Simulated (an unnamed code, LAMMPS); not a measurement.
# Molecular dynamics of amorphous 62In2O3-38SiO2 (mol %) (89 atoms)

Aim: follow amorphous 62In2O3-38SiO2 (mol %) (89 atoms) for a short time with forces from DFT, then look at structure and electrons in the last frame.

Method: Kohn-Sham DFT, PBEsol, PAW (set soft_2), plane waves, in the unnamed code.

Report form: the programs' logs are mostly left out.

### 1. The structure

The cell holds 89 atoms: 26 In, 8 Si and 55 O. Its edges and angles: a = 10.779 Å, b = 10.779 Å, c = 10.779 Å, α = 90.0°, β = 90.0°, γ = 90.0°. 89 atoms (26 Sc, 8 Si, 55 O) placed at random at 3.2 g/cm³, melted at 5000 K for 10 ps at fixed volume with the Morse and Coulomb pair potential with partial charges (Pedone, Malavasi, Menziani, Cormack and Segre, J. Phys. Chem. B 110, 11780 (2006)). Quenched from 5000 K to 300 K at 50 K/ps and fixed volume, held 10 ps at zero pressure, then minimised at fixed cell. Then Sc was replaced by In and the cell scaled by 1.031 (the potential has no terms for the new elements, so the cell is a start for a DFT relaxation).

Before any run, some limits are plain. The quench rate of 50 K/ps is many orders above laboratory rates, so the cell is likely richer in defects and strain than a real sample. The network of bonds at the start is that of the classical potential that made the cell. Sampling is at Γ alone, for a cell whose shortest periodic width is 11 Å.

### 2. How the cell was made

A classical potential supplies the starting structure, since it reaches far longer times than DFT.

This step: classical MD, Morse and Coulomb pair potential with partial charges (Pedone, Malavasi, Menziani, Cormack and Segre, J. Phys. Chem. B 110, 11780 (2006)) (LAMMPS 22 Jul 2025 - Update 4).

in.lmp reads:

```
# melt-quench of Sc26Si8O55
units metal
atom_style charge
boundary p p p
region box block 0 10.5643 0 10.5643 0 10.5643
create_box 3 box
mass 1 44.9559   # Sc
mass 2 28.0850   # Si
mass 3 15.9990   # O
create_atoms 1 random 26 646084 NULL overlap 1.5 maxtry 2000
create_atoms 2 random 8 646091 NULL overlap 1.5 maxtry 2000
create_atoms 3 random 55 646098 NULL overlap 1.5 maxtry 2000
pair_style hybrid/overlay pedone 5.5 coul/long 8.0
pair_coeff * * coul/long
pair_coeff 1 3 pedone 0.000333 3.144445 3.200000 2.6   # Sc-O
pair_coeff 2 3 pedone 0.340554 2.006700 2.100000 1   # Si-O
pair_coeff 3 3 pedone 0.042395 1.379316 3.618701 22   # O-O
set type 1 charge 1.8
set type 2 charge 2.4
set type 3 charge -1.2
kspace_style pppm 1.0e-4
neigh_modify delay 0 every 1 check yes
thermo_style custom step time temp pe press density
thermo_modify norm yes
timestep 0.002
thermo 100
min_style cg
minimize 1e-4 1e-4 200 2000
reset_timestep 0
velocity all create 5000 646085 mom yes dist gaussian
fix lim all nve/limit 0.05
fix lan all langevin 5000 5000 0.2 646086 zero yes
thermo 500
run 1000 post no
# [... 10 lines left out ...]
thermo 1666
fix md all npt temp 300 300 0.2 iso 0 0 2
run 5000 post no
unfix md
thermo 100
min_style cg
minimize 0 1e-3 2000 20000
write_dump all custom glass.dump id type xs ys zs modify sort id
```

Run with:

```
$ lmp -in in.lmp -log none -nocite
```

### 3. Single point at the start

A single point comes first, to see the forces before anything moves.

input.yaml reads:

```yaml
crystal:
  lattice:
    - [10.77896, 0.0, 0.0]
    - [0.0, 10.77896, 0.0]
    - [0.0, 0.0, 10.77896]
  atoms:
    - { symbol: In, position: [0.53422, 0.4316, 0.2555] }
    - { symbol: In, position: [0.33028, 0.69431, 0.54693] }
    - { symbol: In, position: [0.42268, 0.68073, 0.92719] }
    - { symbol: In, position: [0.87413, 0.13303, 0.63822] }
    - { symbol: In, position: [0.59191, 0.18413, 0.77094] }
    - { symbol: In, position: [0.13772, 0.66649, 0.06599] }
    - { symbol: In, position: [0.79184, 0.60899, 0.41451] }
    - { symbol: In, position: [0.254, 0.36341, 0.04334] }
[... 77 atom lines left out ...]
    - { symbol: O, position: [0.14999, 0.20798, 0.61103] }
    - { symbol: O, position: [0.10941, 0.52214, 0.19232] }
    - { symbol: O, position: [0.31429, 0.74468, 0.10312] }
    - { symbol: O, position: [0.09582, 0.05064, 0.30039] }
kpoints:
  mp_grid: { grid: [1, 1, 1] }
hamiltonian:
  xc: pbesol
scf:
  occupations: { method: gaussian, width: 0.05 }
output:
  forces: true
```

Run with:

```
$ dft run input.yaml --threads 4 --pin off --max-ram 8192MiB --backend cpu --events-out ev --progress --plain --runs-dir out
```

Elapsed: 33 s, on 4 threads of Arm Neoverse N1, shared host; peak memory 1.8 GiB; 2.1 min of CPU time.

The run gave:

| Property | Result |
| --- | --- |
| free energy | -179495.7814 eV |
| free energy per atom | -2016.8065 eV/atom |
| SCF cycles | 12 |
| r.m.s. force component | 0.3901 eV/Å |
| longest force | 1.835 eV/Å |
| Fermi energy | 6.753 eV |

The r.m.s. force component of 0.39 eV/Å sets the starting point.

Neighbours are counted within 2.52 Å (O-In), 2.16 Å (O-Si), 2.90 Å (In-In).

Length of the force by element and coordination:

```csv
element,coordination,atoms,mean length of the force (eV/Å),spread,least,most
In,all,26,0.697,0.243,0.301,1.12
In,4,2,0.650,0.0538,0.597,0.704
In,5,19,0.678,0.226,0.352,1.09
In,6,5,0.789,0.317,0.301,1.12
O,all,55,0.430,0.181,0.162,0.990
O,2,10,0.555,0.207,0.164,0.905
O,3,37,0.412,0.170,0.162,0.990
O,4,8,0.355,0.111,0.233,0.552
Si,all,8,1.31,0.296,0.904,1.84
```

### 4. Dynamics at 300 K

A Nosé–Hoover thermostat steers the temperature while disturbing the dynamics little. The time step is 1.0 fs.

input.yaml, as its differences from that of step 3:

```diff
@@ -15 +15,8 @@
   forces: true
+md:
+  timestep: 1.0
+  n_steps: 130
+  ensemble: nvt_nose_hoover
+  temperature: 300
+  initial_velocities: maxwell_boltzmann
+  seed: 9625
```

Wall time 34 min (4 threads); peak memory 1.9 GiB.

The program notes that it switched symmetry off.

Rows from the run:

```csv
time (fs),T (K),potential (meV/atom),conserved (meV/atom)
0.0,300,0.0,0.00
9.0,241,7.6,0.03
17.0,231,8.9,0.02
26.0,238,8.2,0.02
35.0,236,8.8,0.02
43.0,227,10.4,0.02
52.0,235,9.9,0.02
61.0,267,6.4,0.01
69.0,266,7.2,0.02
78.0,265,8.1,0.02
87.0,269,8.4,0.01
95.0,245,12.1,0.03
104.0,262,10.8,0.02
113.0,265,11.1,0.02
121.0,254,13.1,0.02
130.0,256,13.4,0.02
```

Mean square displacement from the first frame to the last: In 0.053 Å², Si 0.051 Å², O 0.061 Å².

Table of mean square displacement by time lag:

```csv
time lag (fs),In (Å²),O (Å²),Si (Å²)
1.0,7.1e-6,3.4e-5,2.0e-5
3.0,6.4e-5,3.1e-4,1.8e-4
6.0,2.6e-4,0.00121,7.0e-4
9.0,5.7e-4,0.00264,0.00151
14.0,0.00137,0.00599,0.00330
17.0,0.00200,0.00842,0.00451
19.0,0.00248,0.0101,0.00533
22.0,0.00329,0.0128,0.00652
25.0,0.00418,0.0156,0.00766
27.0,0.00483,0.0174,0.00837
30.0,0.00588,0.0201,0.00939
35.0,0.00778,0.0245,0.0110
38.0,0.00901,0.0270,0.0119
41.0,0.0103,0.0295,0.0128
43.0,0.0112,0.0311,0.0133
46.0,0.0125,0.0334,0.0142
49.0,0.0140,0.0357,0.0150
51.0,0.0149,0.0372,0.0155
57.0,0.0179,0.0416,0.0170
59.0,0.0189,0.0430,0.0175
62.0,0.0204,0.0450,0.0182
65.0,0.0219,0.0470,0.0189
```

Over the second half of 130 fs the temperature averages 261 K with swings of 8 K r.m.s. The conserved energy stays within 0.030 meV/atom, peak to peak. From first frame to last O has the largest mean square displacement, 0.061 Å² at the end; the farthest move is 0.58 Å. The count of bonds goes from 171 in the first frame to 173 in the last, by one set of cutoffs: 3 pairs passed out of them and 5 came within. The run spans 0.13 ps, too short for its means to be equilibrium values.

### 5. Local order late in the run

The g(r) is a mean over the second half; what follows it is taken at the last frame.

Bonds before and after, by the cutoffs listed below:

```csv
pair,bonds before,bonds after,mean before (Å),mean after (Å),spread before (Å),spread after (Å)
O-In,139,141,2.206,2.222,0.139,0.149
O-Si,32,32,1.667,1.652,0.053,0.045
```

Density 5.42 g/cm³, 14.07 Å³ an atom.

Mean of 15 frames. Pair distribution functions g(r), in bins of 0.2 Å:

```csv
r (Å),total,O-O,O-In,O-Si,In-In,In-Si,Si-Si
1.50,0.13,0.00,0.00,1.13,0.00,0.00,0.00
1.70,1.35,0.00,0.00,12.11,0.00,0.00,0.00
1.90,0.07,0.00,0.20,0.00,0.00,0.00,0.00
2.10,2.15,0.00,5.94,0.00,0.00,0.00,0.00
2.30,1.09,0.02,3.00,0.00,0.00,0.00,0.00
2.50,0.51,0.55,0.84,0.00,0.00,0.00,0.00
2.70,0.87,2.11,0.18,0.00,0.00,0.00,0.00
2.90,0.89,2.01,0.18,0.04,0.00,0.77,1.29
3.10,0.96,1.69,0.23,0.41,0.82,1.39,5.28
3.30,1.14,1.70,0.28,0.74,2.04,2.50,0.00
3.50,1.12,1.14,0.56,0.97,2.84,2.30,1.23
3.70,1.04,0.72,0.72,1.69,2.47,2.15,0.00
3.90,0.93,0.67,0.99,1.18,1.80,0.50,0.00
4.10,1.05,0.88,1.17,1.42,1.26,0.45,0.68
4.30,1.07,0.82,1.35,1.58,0.56,0.78,1.08
4.50,1.01,0.65,1.50,1.32,0.32,0.82,0.77
4.70,1.01,0.67,1.58,0.68,0.47,1.27,0.33
4.90,0.97,0.79,1.23,1.04,0.60,0.75,1.64
5.10,0.98,1.04,1.00,1.03,0.50,1.22,0.70
5.30,0.89,1.04,0.85,0.56,0.71,1.04,1.03
```

Bonds by pair of elements; cutoffs follow the first minimum of g(r), held within bounds set by covalent radii, and pairs that aren't listed don't count as bonded:

```csv
pair A-B,cutoff (Å),bonds,mean length (Å),spread (Å),shortest (Å),B about A,A about B
O-In,2.77,141,2.22,0.149,1.93,2.56,5.42
O-Si,2.12,32,1.65,0.045,1.55,0.582,4
```

How many atoms have how many bonded neighbours:

```csv
element,mean,2,3,4,5,6
In,5.42,0,0,0,15,11
O,3.15,5,37,13,0,0
Si,4,0,0,8,0,0
```

Bond angles (no mean is given where the spread exceeds 20°):

```csv
angle,count,mean (°),spread (°)
O-In-O,315,-,-
In-O-In,139,111,16.7
In-O-Si,51,120,15.7
O-Si-O,48,109,6.9
Si-O-Si,4,132,4.9
```

Bond length by coordination (bonds to H left out):

```csv
element,coordination,atoms,mean bond length (Å)
In,5,15,2.19
In,6,11,2.26
O,2,5,1.82
O,3,37,2.08
O,4,13,2.26
```

Rings of the network by King's shortest-path rule, up to 12 atoms, one path for each pair of neighbours; H, halogens, alkali and alkaline-earth atoms are left out, and the last column divides by all other atoms, bonded or not:

```csv
ring size (atoms),rings,per network atom
4,41,0.461
6,93,1.04
8,87,0.978
10,12,0.135
```

First main peaks of g(r), for some of the pairs, lie near 2.7 Å (O-O), 2.2 Å (O-In), 1.6 Å (O-Si) and 3.5 Å (In-In). By these cutoffs 58 % of In atoms have 5, 67 % of O atoms have 3 and all Si atoms have 4 bonded neighbours. Rings of 6 atoms are the most common (40 % of those counted); sizes run from 4 to 10.

### 6. Single point at the last frame

The last frame is solved again with fuller output, to read the electronic structure of a thermally displaced geometry.

input.yaml reads:

```yaml
crystal:
  lattice:
    - [10.77896, 0.0, 0.0]
    - [0.0, 10.77896, 0.0]
    - [0.0, 0.0, 10.77896]
  atoms:
    - { symbol: In, position: [0.53454, 0.44901, 0.26931] }
    - { symbol: In, position: [0.37197, 0.67044, 0.53754] }
    - { symbol: In, position: [0.46094, 0.67837, 0.91998] }
    - { symbol: In, position: [0.88531, 0.11323, 0.63646] }
    - { symbol: In, position: [0.59213, 0.16461, 0.77263] }
    - { symbol: In, position: [0.13238, 0.66952, 0.06722] }
    - { symbol: In, position: [0.80386, 0.62156, 0.42242] }
    - { symbol: In, position: [0.25195, 0.36491, 0.04718] }
[... 77 atom lines left out ...]
    - { symbol: O, position: [0.10672, 0.1851, 0.61296] }
    - { symbol: O, position: [0.11527, 0.5202, 0.19478] }
    - { symbol: O, position: [0.31203, 0.72095, 0.10909] }
    - { symbol: O, position: [0.08687, 0.0516, 0.30069] }
kpoints:
  mp_grid: { grid: [1, 1, 1] }
hamiltonian:
  xc: pbesol
scf:
  occupations: { method: gaussian, width: 0.05 }
output:
  forces: true
  stress: true
  populations: true
  dos:
    method: { smearing: { sigma: 0.08 } }
    de: 0.1
    projected: { site_lists: { In: [In], O: [O], Si: [Si] } }
  eigenvalues: true
  write_density: true
  write_potential: true
  volumetric_format: npy
  elf: true
```

Elapsed: 51 s, on 4 threads; peak memory 1.8 GiB.

Read from the output:

- free energy: -179494.5887 eV
- free energy per atom: -2016.7931 eV/atom
- SCF cycles: 12
- pressure: -5.303 GPa
- r.m.s. force component: 0.5681 eV/Å
- longest force: 2.345 eV/Å
- Fermi energy: 6.801 eV
- gap (highest filled to lowest empty level): 0.5705 eV
- spilling of the projection: 0.00519

Neighbours are counted within 2.77 Å (O-In), 2.12 Å (O-Si), the cutoffs taken from the dynamics.

Length of the force by element and coordination:

```csv
element,coordination,atoms,mean length of the force (eV/Å),spread,least,most
In,all,26,0.888,0.372,0.264,1.84
In,5,15,1.02,0.350,0.499,1.84
In,6,11,0.707,0.323,0.264,1.44
O,all,55,0.785,0.417,0.115,2.34
O,2,5,1.52,0.501,0.812,2.34
O,3,37,0.750,0.338,0.115,1.51
O,4,13,0.604,0.272,0.145,1.15
Si,all,8,1.46,0.446,0.739,2.22
```

Löwdin charges by element and coordination (they lack the spilled electrons, 0.041 e an atom on average):

```csv
element,coordination,atoms,mean charge (e),spread,least,most
In,all,26,1.16,0.023,1.12,1.21
In,5,15,1.18,0.0193,1.15,1.21
In,6,11,1.15,0.0169,1.12,1.17
O,all,55,-0.725,0.0185,-0.763,-0.687
O,2,5,-0.754,0.0074,-0.763,-0.746
O,3,37,-0.730,0.0113,-0.755,-0.706
O,4,13,-0.701,0.0117,-0.730,-0.687
Si,all,8,1.65,0.0209,1.63,1.69
```

States in the cell by windows of 1 eV, zero at the Fermi level; the larger projections on atomic orbitals stand beside the total:

```csv
from (eV),to (eV),total,O p,In p,In s
-10,-9,0.0,0.0,0.0,0.0
-9,-8,6.0,3.8,0.1,0.1
-8,-7,4.9,3.1,0.1,0.4
-7,-6,18.2,11.7,0.7,3.3
-6,-5,35.8,23.8,1.8,6.3
-5,-4,43.0,31.4,3.8,3.1
-4,-3,47.3,37.9,5.1,1.2
-3,-2,66.6,58.0,4.6,0.8
-2,-1,79.0,73.3,2.2,0.5
-1,0,29.2,27.7,0.5,0.1
0,1,2.0,0.3,0.0,1.2
1,2,0.0,0.0,0.0,0.0
2,3,9.9,3.2,1.5,3.6
3,4,18.6,5.5,2.9,7.7
4,5,18.2,5.1,2.9,8.0
```

The curve was stored every 0.100 eV, coarse against its broadening of 0.08 eV, so these counts are rough.

Between -21 and -10 eV lie 370 more states.

The levels nearest the highest filled one (over half full), pooled over k-points and spins:

```csv
level less the highest filled one (eV),occupation
-0.392,2
-0.328,2
-0.230,2
-0.226,2
-0.209,2
0,2
0.571,0
2.62,0
2.73,0
2.75,0
2.94,0
3.23,0
```

(Part 1 of 2 ends here.)

[Logs are printed without paths, hosts, clocks, repeated set-up lines and the standing remarks that a program may print on its own settings, such as how far it seeks lower states.]

[Hosts, paths, dates, database ids (printed as entryN), source tags and the programs' standing remarks are cut or masked in the printed files.]
